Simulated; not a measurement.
# λ, α²F and ρ(T) of Ce2In8Pt (P4/mmm)

Wanted: the electron–phonon coupling λ, α²F(ω) and the phonon-limited resistivity of Ce2In8Pt (P4/mmm), on meshes from cheap to dear.

Main program and level: unnamed code; DFT PBEsol, scalar-relativistic, plane waves, PAW, the trivalent lanthanide norm-conserving with 4f in the core; PAW set nc+soft_1.

The experiments to compare with:

For Ce2PtIn8 (125 microgram In self-flux crystal), “Fermi-surface topology of the heavy-fermion system Ce2PtIn8” (2019, arxiv:1906.00700) gives, by relaxation calorimetry: Sommerfeld coefficient γ (electronic specific heat coefficient after subtracting impurity …) 500 mJ/(mol K²).

## 1. The structure

The structure is tetragonal, space group P4/mmm (No. 123). Conventional cell: a = 4.736 Å, b = 4.736 Å, c = 12.165 Å, α = 90.00°, β = 90.00°, γ = 90.00°. Nearest to Ce lie 12 In at 3.27 to 3.35 Å. Nearest to In lie 2 Pt at 2.80 Å and 3 In at 2.99 to 3.24 Å and 2 Ce at 3.27 Å. Nearest to In lie 4 Ce at 3.32 Å and 8 In at 3.35 Å. Nearest to In lie 8 In at 3.24 to 3.35 Å and 4 Ce at 3.35 Å. Pt has 8 In at 2.80 Å nearest. Farther neighbours are not listed.

## 2. Relaxing cell and atoms

Lattice constant and positions set the bands and the force constants, so the cell is relaxed first.

input.yaml reads:

```yaml
crystal:
  lattice:
    - [4.73561084, 0.0, 0.0]
    - [0.0, 4.73561084, 0.0]
    - [0.0, 0.0, 12.16539606]
  atoms:
    - { symbol: Ce, position: [0.0, 0.0, 0.69179467] }
    - { symbol: Ce, position: [0.0, 0.0, 0.30820533] }
    - { symbol: In, position: [0.5, 0.0, 0.8769427] }
    - { symbol: In, position: [0.0, 0.5, 0.8769427] }
    - { symbol: In, position: [0.5, 0.0, 0.1230573] }
    - { symbol: In, position: [0.0, 0.5, 0.1230573] }
    - { symbol: In, position: [0.5, 0.0, 0.5] }
    - { symbol: In, position: [0.0, 0.5, 0.5] }
    - { symbol: In, position: [0.5, 0.5, 0.69488261] }
    - { symbol: In, position: [0.5, 0.5, 0.30511739] }
    - { symbol: Pt, position: [0.0, 0.0, 0.0] }
kpoints:
  mp_grid: { grid: [6, 6, 2] }
hamiltonian:
  xc: pbesol
  pseudopotentials:
    kind: paw
    paw:
      Ce: "pseudopotentials/pbe/nc/lanthanide_3plus/Ce.nc.paw"
      folder: soft_1
    xc_functional: pbe
scf:
  occupations: { method: gaussian, width: 0.1 }
output:
  forces: true
  stress: true
  eigenvalues: true
relax:
  adjacent_minimum: "off"
  f_tol: 0.005
  max_steps: 80
  cell: { stress_tol: 0.05 }
```

On the command line:

```
> dft run input.yaml --threads 8 --pin off --max-ram 20480MiB --backend cpu --events-out ev --progress --plain --runs-dir out
```

Numbers of over 12 decimals in the logs are rounded to 6 here.

The program printed:

```text
Ce: read from a norm-conserving record beside PAW files; such a site has no one-centre terms, and under a hybrid no exact exchange with its core (scaled_semilocal), whatever hamiltonian.pseudopotentials.frozen_core_exchange says
Engine: dft, aarch64-unknown-linux-gnu
Pseudopotentials: kind: paw
Pseudopotential: Ce, nc, valence charge 11, recommended cutoff 653.07327 eV (normal), <dir>
Pseudopotential: In, paw, valence charge 13, recommended cutoff 420 eV (normal), soft_1/In.paw
Pseudopotential: Pt, paw, valence charge 18, recommended cutoff 420 eV (normal), soft_1/Pt.paw
Functional definition: PBEsol
  exchange = pbesol_x
  correlation = pbesol_c
Crystal: 11 atoms, lattice volume = 272.821 Å³
Basis set: ecut = 653.07327 eV, 10303 PW (Γ), exchange–correlation on 80×80×216 points (8 copies of the dense FFT grid, shifted against one another)
Bands: 87, of which v1, the nominal top of the filled ones, is band 72 counted from 1 (71 counted from 0)
Symmetry: 16 space group operations
Space group: P4/mmm (ITA 123), of the structure as read, at distance tolerance 6.5e-5 Å
k-points: 20 of 72
Non-local potential: Ce, projectors of the file, l = 0: 2, l = 1: 2, l = 2: 2, l = 3: 1
Non-local potential: In, projectors of the file, l = 0: 2, l = 1: 2, l = 2: 2, l = 3: 1
Non-local potential: Pt, projectors of the file, l = 0: 3, l = 1: 2, l = 2: 2, l = 3: 1
PAW form: soft (Blöchl's): semilocal exchange-correlation on the pseudo side does not see the compensation charge
PAW frozen core: In, regenerated for the run's functional, and the local potential with it (the file was generated under x = pbe(κ = 0.804, μ = 0.219515), c = pbe(β = 0.066725))
PAW frozen core: Pt, regenerated for the run's functional, and the local potential with it (the file was generated under x = pbe(κ = 0.804, μ = 0.219515), c = pbe(β = 0.066725))
PAW one-centre angular grid: In, 590 points (default); XC on 64 Gauss nodes
PAW one-centre angular grid: Pt, 590 points (default); XC on 64 Gauss nodes
Initial density: superposition of atomic densities (chi_scale 0.1, normalization cell, long waves 24 % of neutral atoms (reshape's long-wave potential 1.24 eV rms, cloud 3.46 Å wide))
Initial wavefunctions: pseudopotential atomic-orbital guess
Functional: x = pbesol(κ = 0.804, μ = 0.123457), c = pbesol(β = 0.046)
SCF iter   1: F=—  HF=-58581.040502 eV  |F-HF|=—  |Δ(HF+E_count)|=         —  Δρ=2.24e-1  dr2=1.00e3  ethr=3.10e-3  ⟨swp⟩=6.7  Hψ=6736  notcnv=0
preconditioner: auto → Kerker (q_TF=auto, 2.453 Å⁻¹)  [metal: Δε(μ)=0.047 eV  Ē_g=13.388 eV  σ=0.100 eV  W_gap=0.26  n_scr=64 (ndim 8)  ℏωp=25.8 eV  f_vac=0.000  D(μ)=5.35/eV (n_scr^D=30)]
SCF iter   2: F=—  HF=-58548.648837 eV  |F-HF|=—  |Δ(HF+E_count)|=    3.24e1  Δρ=9.59e-2  dr2=5.80e1  ethr=3.10e-3  ⟨swp⟩=4.3  Hψ=4306  notcnv=0  defer=140
SCF iter   3: F=—  HF=-58540.135258 eV  |F-HF|=—  |Δ(HF+E_count)|=    8.51e0  Δρ=4.21e-2  dr2=2.50e1  ethr=3.10e-3  ⟨swp⟩=3.1  Hψ=4021  notcnv=0  defer=141
SCF iter   4: F=—  HF=-58537.672341 eV  |F-HF|=—  |Δ(HF+E_count)|=    2.46e0  Δρ=3.64e-2  dr2=1.99e1  ethr=3.10e-3  ⟨swp⟩=3.5  Hψ=4023  notcnv=0  defer=127
SCF iter   5: F=—  HF=-58536.277876 eV  |F-HF|=—  |Δ(HF+E_count)|=    1.39e0  Δρ=6.77e-3  dr2=1.94e0  ethr=3.10e-3  ⟨swp⟩=3.1  Hψ=3717  notcnv=0  defer=134
SCF iter   6: F=—  HF=-58536.148510 eV  |F-HF|=—  |Δ(HF+E_count)|=   1.29e-1  Δρ=7.03e-3  dr2=7.73e-1  ethr=1.34e-3  ⟨swp⟩=2.7  Hψ=2418  notcnv=0  defer=135
SCF iter   7: F=—  HF=-58536.066429 eV  |F-HF|=—  |Δ(HF+E_count)|=   8.21e-2  Δρ=1.11e-3  dr2=2.60e-2  ethr=5.37e-4  ⟨swp⟩=3.0  Hψ=2063  notcnv=0  defer=135
SCF iter   8: F=—  HF=-58536.064339 eV  |F-HF|=—  |Δ(HF+E_count)|=   2.09e-3  Δρ=4.02e-4  dr2=1.83e-3  ethr=1.80e-5  ⟨swp⟩=2.1  Hψ=2251  notcnv=0  defer=136
SCF iter   9: F=—  HF=-58536.064327 eV  |F-HF|=—  |Δ(HF+E_count)|=   1.23e-5  Δρ=2.77e-4  dr2=1.10e-3  ethr=1.27e-6  ⟨swp⟩=2.0  Hψ=2633  notcnv=0  defer=136
SCF iter  10: F=—  HF=-58536.064215 eV  |F-HF|=—  |Δ(HF+E_count)|=   1.12e-4  Δρ=1.14e-4  dr2=1.22e-4  ethr=7.67e-7  ⟨swp⟩=1.8  Hψ=1675  notcnv=0  defer=136
SCF iter  11: F=—  HF=-58536.064206 eV  |F-HF|=—  |Δ(HF+E_count)|=   8.37e-6  Δρ=1.39e-5  dr2=1.35e-6  ethr=8.49e-8  ⟨swp⟩=2.0  Hψ=1979  notcnv=0  defer=136
SCF iter  12: F=—  HF=-58536.064177 eV  |F-HF|=—  |Δ(HF+E_count)|=   2.89e-5  Δρ=5.85e-6  dr2=2.72e-7  ethr=9.40e-10  ⟨swp⟩=2.5  Hψ=3032  notcnv=0  defer=136
SCF iter  13: F=-58536.064177 eV  HF=-58536.064177 eV  |F-HF|=1.96e-8  |Δ(HF+E_count)|=   2.46e-8  Δρ=2.13e-6  dr2=3.01e-8  ethr=6.94e-11  ⟨swp⟩=12.9  Hψ=8786  notcnv=0
SCF 1 converged in 13 iterations: F = -58536.064177 eV  dr2 = 3.01e-8
  greatest PAW one-centre occupation: 1.000 electrons in one spin orbital (limit 2), on the Pt atom at site 10 (counted from 0), in its partial waves of l = 0
relax step   1: F+E_penalty+E_count = -58536.06417741 eV  Δ(F+E_penalty+E_count) = +0.000e0 eV  max|allowed force component| = 1.037e-1 eV/Å  Δτ_max = 0.0000 Å  P = -1.344 GPa  Ω = 272.821 Å³  (13 SCF iters, dr2 threshold 1.00e-7 eV, accepted)
Crystal: 11 atoms, lattice volume = 263.536 Å³
Basis set: ecut = 653.07327 eV, 10039 PW (Γ), exchange–correlation on 80×80×216 points (8 copies of the dense FFT grid, shifted against one another)
Initial density: handed on by an earlier stage of this run
Initial wavefunctions: those handed on with the density
iter 1 solved again at ethr=2.70e-4 eV; its pass at ethr=3.10e-3 eV (dr2=3.88e-1 eV) is discarded
SCF iter   1: F=—  HF=-58536.120933 eV  |F-HF|=—  |Δ(HF+E_count)|=         —  Δρ=4.48e-3  dr2=3.90e-1  ethr=2.70e-4  ⟨swp⟩=1.3  Hψ=7808  notcnv=0
preconditioner: auto → Resta (q_TF=auto, 2.467 Å⁻¹)  ε∞=4.5  [insulator: Δε(μ)=0.144 eV  Ē_g=14.033 eV  σ=0.100 eV  W_gap=0.68  n_scr=72 (ndim 8)  ℏωp=26.3 eV  f_vac=0.003  D(μ)=1.40/eV (n_scr^D=2)  ε∞_Penn≈4.5]
SCF iter   2: F=—  HF=-58536.081165 eV  |F-HF|=—  |Δ(HF+E_count)|=   3.98e-2  Δρ=1.90e-3  dr2=3.10e-2  ethr=2.70e-4  ⟨swp⟩=2.2  Hψ=1982  notcnv=0
SCF iter   3: F=—  HF=-58536.076409 eV  |F-HF|=—  |Δ(HF+E_count)|=   4.76e-3  Δρ=5.94e-4  dr2=2.40e-3  ethr=2.16e-5  ⟨swp⟩=2.0  Hψ=2107  notcnv=0
SCF iter   4: F=—  HF=-58536.076122 eV  |F-HF|=—  |Δ(HF+E_count)|=   2.87e-4  Δρ=1.96e-4  dr2=1.04e-4  ethr=1.67e-6  ⟨swp⟩=1.8  Hψ=1923  notcnv=0  defer=1
SCF iter   5: F=—  HF=-58536.076089 eV  |F-HF|=—  |Δ(HF+E_count)|=   3.31e-5  Δρ=3.52e-5  dr2=3.85e-6  ethr=7.23e-8  ⟨swp⟩=2.0  Hψ=3058  notcnv=0  defer=1
SCF iter   6: F=-58536.076089 eV  HF=-58536.076089 eV  |F-HF|=7.49e-8  |Δ(HF+E_count)|=   2.09e-7  Δρ=8.91e-6  dr2=3.46e-7  ethr=7.64e-10  ⟨swp⟩=8.9  Hψ=8208  notcnv=0
[...]
SCF iter   6: F=-58536.099250 eV  HF=-58536.099250 eV  |F-HF|=2.60e-8  |Δ(HF+E_count)|=   1.20e-7  Δρ=5.56e-6  dr2=1.41e-7  ethr=7.64e-10  ⟨swp⟩=6.8  Hψ=7732  notcnv=0
SCF 3 converged in 6 iterations: F = -58536.099250 eV  dr2 = 1.41e-7
relax step   3: F+E_penalty+E_count = -58536.09924965 eV  Δ(F+E_penalty+E_count) = -2.316e-2 eV  max|allowed force component| = 2.278e-2 eV/Å  Δτ_max = 0.0161 Å  P = -0.047 GPa  Ω = 267.722 Å³  energy of the carried Pulay correction = +8.599e-5 eV  (6 SCF iters, dr2 threshold 1.10e-6 eV, accepted)
[...]
relax step   4: F+E_penalty+E_count = -58536.09949881 eV  Δ(F+E_penalty+E_count) = -2.492e-4 eV  max|allowed force component| = 8.321e-3 eV/Å  Δτ_max = 0.0036 Å  P = -0.004 GPa  Ω = 267.635 Å³  energy of the carried Pulay correction = +8.747e-5 eV  (6 SCF iters, dr2 threshold 3.24e-8 eV, accepted)
[...]
relax step   5: F+E_penalty+E_count = -58536.09952911 eV  Δ(F+E_penalty+E_count) = -3.030e-5 eV  max|allowed force component| = 9.839e-4 eV/Å  Δτ_max = 0.0033 Å  P = +0.005 GPa  Ω = 267.590 Å³  energy of the carried Pulay correction = +8.824e-5 eV  (6 SCF iters, dr2 threshold 4.33e-9 eV, accepted)
Initial wavefunctions: pseudopotential atomic-orbital guess (no wavefunctions were taken with the density)
iter 1 solved again at ethr=1.37e-7 eV; its pass at ethr=3.10e-3 eV (dr2=1.97e-4 eV) is discarded
SCF iter   1: F=—  HF=-58536.099451 eV  |F-HF|=—  |Δ(HF+E_count)|=         —  Δρ=1.16e-5  dr2=9.73e-9  ethr=1.37e-7  ⟨swp⟩=3.0  Hψ=11314  notcnv=0
eigensolver tolerance schedule: the retry pair's looser diagonalisation over-reported the residual by 20264.22 of it (diagonalisation noise at 8.56 of the residual, at the tolerance the schedule requests for it); recorded, not acted on — ethr = c·dr2/N_el stays at c = 1.0e-1
preconditioner: auto → Resta (q_TF=auto, 2.461 Å⁻¹)  ε∞=4.5  [insulator: Δε(μ)=0.110 eV  Ē_g=14.023 eV  σ=0.100 eV  W_gap=0.55  n_scr=72 (ndim 8)  ℏωp=26.1 eV  f_vac=0.004  D(μ)=1.93/eV (n_scr^D=4)  ε∞_Penn≈4.5]
SCF iter   2: F=—  HF=-58536.099451 eV  |F-HF|=—  |Δ(HF+E_count)|=   2.05e-7  Δρ=5.90e-6  dr2=2.66e-9  ethr=6.76e-12  ⟨swp⟩=3.1  Hψ=4601  notcnv=0
SCF iter   3: F=—  HF=-58536.099451 eV  |F-HF|=—  |Δ(HF+E_count)|=   7.99e-8  Δρ=6.19e-7  dr2=1.54e-10  ethr=1.85e-12  ⟨swp⟩=2.0  Hψ=3027  notcnv=0
iter 4 did not close the SCF: its close was put off for the readings that it lacked (scf_convergence_deferred on its scf_iter line)
SCF iter   4: F=-58536.099451 eV  HF=-58536.099451 eV  |F-HF|=0.00e0  |Δ(HF+E_count)|=  7.93e-10  Δρ=6.46e-8  dr2=1.29e-11  ethr=1.00e-12  ⟨swp⟩=1.0  Hψ=1740  notcnv=0
iter 5 did not close the SCF: its close was put off for the readings that it lacked (scf_convergence_deferred on its scf_iter line)
SCF iter   5: F=-58536.099451 eV  HF=-58536.099451 eV  |F-HF|=0.00e0  |Δ(HF+E_count)|=    0.00e0  Δρ=2.66e-8  dr2=1.28e-12  ethr=1.00e-12  ⟨swp⟩=1.0  Hψ=1740  notcnv=0
iter 6 did not close the SCF: its close was put off for the readings that it lacked (scf_convergence_deferred on its scf_iter line)
SCF iter   6: F=-58536.099451 eV  HF=-58536.099451 eV  |F-HF|=7.28e-12  |Δ(HF+E_count)|=    0.00e0  Δρ=7.20e-9  dr2=1.63e-13  ethr=1.00e-12  ⟨swp⟩=1.0  Hψ=1740  notcnv=0
iter 7 did not close the SCF: its close was put off for the readings that it lacked (scf_convergence_deferred on its scf_iter line)
SCF iter   7: F=-58536.099451 eV  HF=-58536.099451 eV  |F-HF|=7.28e-12  |Δ(HF+E_count)|=    0.00e0  Δρ=1.72e-9  dr2=1.18e-14  ethr=1.00e-12  ⟨swp⟩=1.0  Hψ=1740  notcnv=0
SCF iter   8: F=-58536.099451 eV  HF=-58536.099451 eV  |F-HF|=7.28e-12  |Δ(HF+E_count)|=    0.00e0  Δρ=5.48e-10  dr2=1.01e-15  ethr=1.00e-12  ⟨swp⟩=1.0  Hψ=3560  notcnv=0
SCF 6 converged in 8 iterations: F = -58536.099451 eV  dr2 = 1.01e-15
relax step   6: F+E_penalty+E_count = -58536.09945142 eV  Δ(F+E_penalty+E_count) = +7.769e-5 eV  max|allowed force component| = 9.830e-4 eV/Å  Δτ_max = 0.0000 Å  P = +0.005 GPa  Ω = 267.590 Å³  stress off target by 1.36e-2 GPa  SCF on the basis re-selected at this cell (its energy is not comparable with the rows above)  (8 SCF iters)
basis re-selected at this cell: Δ(F+E_penalty+E_count) = +7.769e-5 eV, ΔP = -0.000 GPa vs the last step (what re-selecting the basis moved, of the pressure what is left beyond the Pulay correction that the steps carried, after the strain that the cell walked since its last selection, with what the two solves' SCF thresholds leave and, on support functions, any second-order correction that the steps lacked; it is no m [...]
SCF converged after 8 iterations
Free energy (F): -58536.099451 eV
Harris-Foulkes:  -58536.099451 eV  (|F-HF|=7.28e-12)
Internal energy: -58536.089809 eV  (E = F + TS)
E sigma→0 (E₀):  -58536.094630 eV
Entropy (-TS):   -0.009642 eV (-0.877 meV/atom)
Fermi energy:    12.514999 eV
--- Per-component energies (eV) ---
  E_band       = -368.691152
  E_kinetic    = 2806.393947
  E_local      = -11718.925571  (includes V_loc(G=0)·N_el)
  E_nonlocal   = 2959.734981
  E_hartree    = 4724.823949
  E_xc         = -1814.019469
  E_vxc        = -1340.361484  (∫ρ·V_xc dr)
  E_paw        = -42440.747912  (= ΣΔE_a)
  E_vpaw       = -2525.180627  (= ΣTr[D̂ρ^β])
  E_aug_tail   = -0.000296  (compensation charges beyond the density's cutoff)
  E_ewald      = -13055.523697
  E_core_change = 2.174259  (= ΣΔE_core)
  E_smearing   = -0.009642  (= −TS)
  E_closure    = 0.000000  (closes the sum)
  Σ components = -58536.099451   (vs F -58536.099451, Δ=0.00e0)
--- Forces (eV/Å), atoms counted from 1 ---
  atom   1  Ce     0.00000000    -0.00000000    -0.00094405
  atom   2  Ce    -0.00000000     0.00000000     0.00094405
  atom   3  In     0.00000000     0.00000000     0.00098296
  atom   4  In    -0.00000000    -0.00000000     0.00098296
  atom   5  In    -0.00000000    -0.00000000    -0.00098296
  atom   6  In     0.00000000     0.00000000    -0.00098296
  atom   7  In    -0.00000000     0.00000000     0.00000000
  atom   8  In     0.00000000     0.00000000     0.00000000
  atom   9  In     0.00000000    -0.00000000    -0.00019909
  atom  10  In    -0.00000000     0.00000000     0.00019909
  atom  11  Pt    -0.00000000    -0.00000000     0.00000000
  max |Σ_I F_I| component: 8.13e-20 eV/Å
--- Stress (GPa, compression-positive) ---
        0.000477       0.000000      -0.000000
        0.000000       0.000477       0.000000
       -0.000000       0.000000       0.013560
  P = ⅓ Tr σ = 0.0048 GPa (0.048 kbar)
--- Band table (eV; the first three rows and the last of 20) ---
  k-point 0: bands = [... 68 lower, 11.6539, 11.9743, 12.2731, 12.7509, 12.7509, 13.2436, 14.2437, 14.2437, ... 11 higher]
  k-point 1: bands = [... 68 lower, 11.1500, 11.1945, 12.6614, 12.6614, 13.1461, 13.9420, 14.1006, 14.1161, ... 11 higher]
  k-point 2: bands = [... 68 lower, 11.6762, 11.9966, 12.4130, 12.7114, 13.0790, 13.2603, 13.3593, 13.5926, ... 11 higher]
  k-point 19: bands = [... 68 lower, 10.8082, 10.8082, 10.8103, 11.2254, 11.6686, 11.6686, 13.3428, 15.0379, ... 11 higher]
--- Relaxed structure (5 steps of the walk, 5 accepted, 1 SCFs on fresh bases) ---
  F+E_penalty+E_count = -58536.09945142 eV   max|allowed force component| = 9.830e-4 eV/Å   (the final SCF, on the basis selected at the relaxed cell)
  cell:  # Å, volume = 267.5898 Å³
    - [4.684744, 0, 0]
    - [0, 4.684744, 0]
    - [0, 0, 12.192639]
  atoms:
    - { symbol: Ce, position: [0, 0, 0.692257] }
    - { symbol: Ce, position: [0, 0, 0.307743] }
    - { symbol: In, position: [0.5, 0, 0.877425] }
    - { symbol: In, position: [0, 0.5, 0.877425] }
    - { symbol: In, position: [0.5, 0, 0.122575] }
    - { symbol: In, position: [0, 0.5, 0.122575] }
    - { symbol: In, position: [0.5, 0, 0.500000] }
    - { symbol: In, position: [0, 0.5, 0.500000] }
    - { symbol: In, position: [0.5, 0.5, 0.692031] }
    - { symbol: In, position: [0.5, 0.5, 0.307969] }
    - { symbol: Pt, position: [0, 0, 0] }
```

Run time: 49 s. Hardware: 8 threads of Arm Neoverse V1, shared host; peak memory 2.3 GiB; 6.3 min of CPU time.

The files freeze the 4f shell of Ce into the core, so its moment is left out.

Relaxation path:

```csv
step,energy less that of the first step (eV),largest force component (eV/Å),pressure (GPa),volume (Å³)
1,0.0000,0.1037,-1.34,272.82
2,-0.0119,0.1401,1.27,263.54
3,-0.0351,0.0228,-0.05,267.72
4,-0.0353,0.0083,0.00,267.64
5,-0.0354,0.0010,0.01,267.59
6*,-0.0353,0.0010,0.00,267.59
```

Relaxation steps marked * repeat the geometry before them on a plane-wave basis chosen anew for their cell, so energy and pressure can jump there.

The run keeps the 16 symmetry operations that it works with, so distortions that break them were not tested.

```csv
"conventional cell, symmetrised",before,after,change
a (Å),4.736,4.685,-1.1 %
b (Å),4.736,4.685,-1.1 %
c (Å),12.165,12.193,+0.2 %
volume (Å³/atom),24.80,24.33,-1.9 %
```

The atoms that moved most (Å, as changes of fractional coordinates times the final cell):

```csv
atom,dx,dy,dz,length
In10,0.000,0.000,0.035,0.035
In9,0.000,0.000,-0.035,0.035
In4,0.000,0.000,0.006,0.006
In3,0.000,0.000,0.006,0.006
In6,0.000,0.000,-0.006,0.006
In5,0.000,0.000,-0.006,0.006
Ce1,0.000,0.000,0.006,0.006
Ce2,0.000,0.000,-0.006,0.006
```

Numbers from this step:

```yaml
pressure: 0.004838 GPa
volume_per_atom: 24.33 Å³/atom
metallic_on_mesh: yes
gap_on_the_k_mesh: 0 eV
```

The largest force is now 9.8e-4 eV/Å and the largest stress component 0.014 GPa.

## 3. Relaxing tightly for phonons

Residual forces and stress shift phonon frequencies, so the cell is relaxed again, with tight thresholds and the mesh and smearing of this input.

input.yaml, the sections that differ from step 2:

```yaml
crystal:
  lattice:
    - [4.6847444995, 0.0, 0.0]
    - [0.0, 4.6847444995, 0.0]
    - [0.0, 0.0, 12.1926385861]
  atoms:
    - { symbol: Ce, position: [0.0, 0.0, 0.6922572473] }
    - { symbol: Ce, position: [0.0, 0.0, 0.3077427527] }
    - { symbol: In, position: [0.5, 0.0, 0.8774254244] }
    - { symbol: In, position: [0.0, 0.5, 0.8774254244] }
    - { symbol: In, position: [0.5, 0.0, 0.1225745756] }
    - { symbol: In, position: [0.0, 0.5, 0.1225745756] }
    - { symbol: In, position: [0.5, 0.0, 0.5] }
    - { symbol: In, position: [0.0, 0.5, 0.5] }
    - { symbol: In, position: [0.5, 0.5, 0.6920305463] }
    - { symbol: In, position: [0.5, 0.5, 0.3079694537] }
    - { symbol: Pt, position: [0.0, 0.0, 0.0] }
scf:
  occupations: { method: methfessel_paxton, width: 0.2 }
relax:
  adjacent_minimum: "off"
  f_tol: 0.001
  max_steps: 60
  cell: { stress_tol: 0.01 }
# kpoints, hamiltonian, output: as in step 2
```

The program printed:

```text
[the first part of the log is left out]
  atom   8  In     0.00000000     0.00000000     0.00000000
  atom   9  In     0.00000000     0.00000000    -0.00064468
  atom  10  In     0.00000000     0.00000000     0.00064468
  atom  11  Pt    -0.00000000    -0.00000000     0.00000000
  max |Σ_I F_I| component: 8.33e-17 eV/Å
--- Stress (GPa, compression-positive) ---
        0.001584       0.000000       0.000000
        0.000000       0.001584       0.000000
        0.000000       0.000000      -0.001514
  P = ⅓ Tr σ = 0.0006 GPa (0.006 kbar)
[...]
- [0, 4.683986, 0.0]
    - [0.0, 0.0, 12.194734]
  atoms:
    - { symbol: Ce, position: [0, 0, 0.692211] }
    - { symbol: Ce, position: [0, 0, 0.307789] }
    - { symbol: In, position: [0.500000, 0, 0.877444] }
    - { symbol: In, position: [0, 0.500000, 0.877444] }
    - { symbol: In, position: [0.500000, 0, 0.122556] }
    - { symbol: In, position: [0, 0.500000, 0.122556] }
    - { symbol: In, position: [0.500000, 0, 0.500000] }
    - { symbol: In, position: [0, 0.500000, 0.500000] }
    - { symbol: In, position: [0.500000, 0.500000, 0.691926] }
    - { symbol: In, position: [0.500000, 0.500000, 0.308074] }
    - { symbol: Pt, position: [0, 0, 0] }
```

Run time: 35 s. Hardware: 8 threads; peak memory 2.3 GiB.

Little changed from the start: no atom moved by 0.005 Å and no cell edge by 0.1 %.

Numbers from this step:

* pressure: 5.51e-4 GPa
* volume per atom: 24.32 Å³/atom

The largest force is now 6.4e-4 eV/Å and the largest stress component 0.0016 GPa, small enough for phonons.

[end of part 1 of 4]

[Logs are printed without paths, hosts, clocks, repeated set-up lines and the standing remarks that a program may print on its own settings, such as how far it seeks lower states.]

[Hosts, paths, dates, database ids (printed as entryN), source tags and the programs' standing remarks are cut or masked in the printed files.]
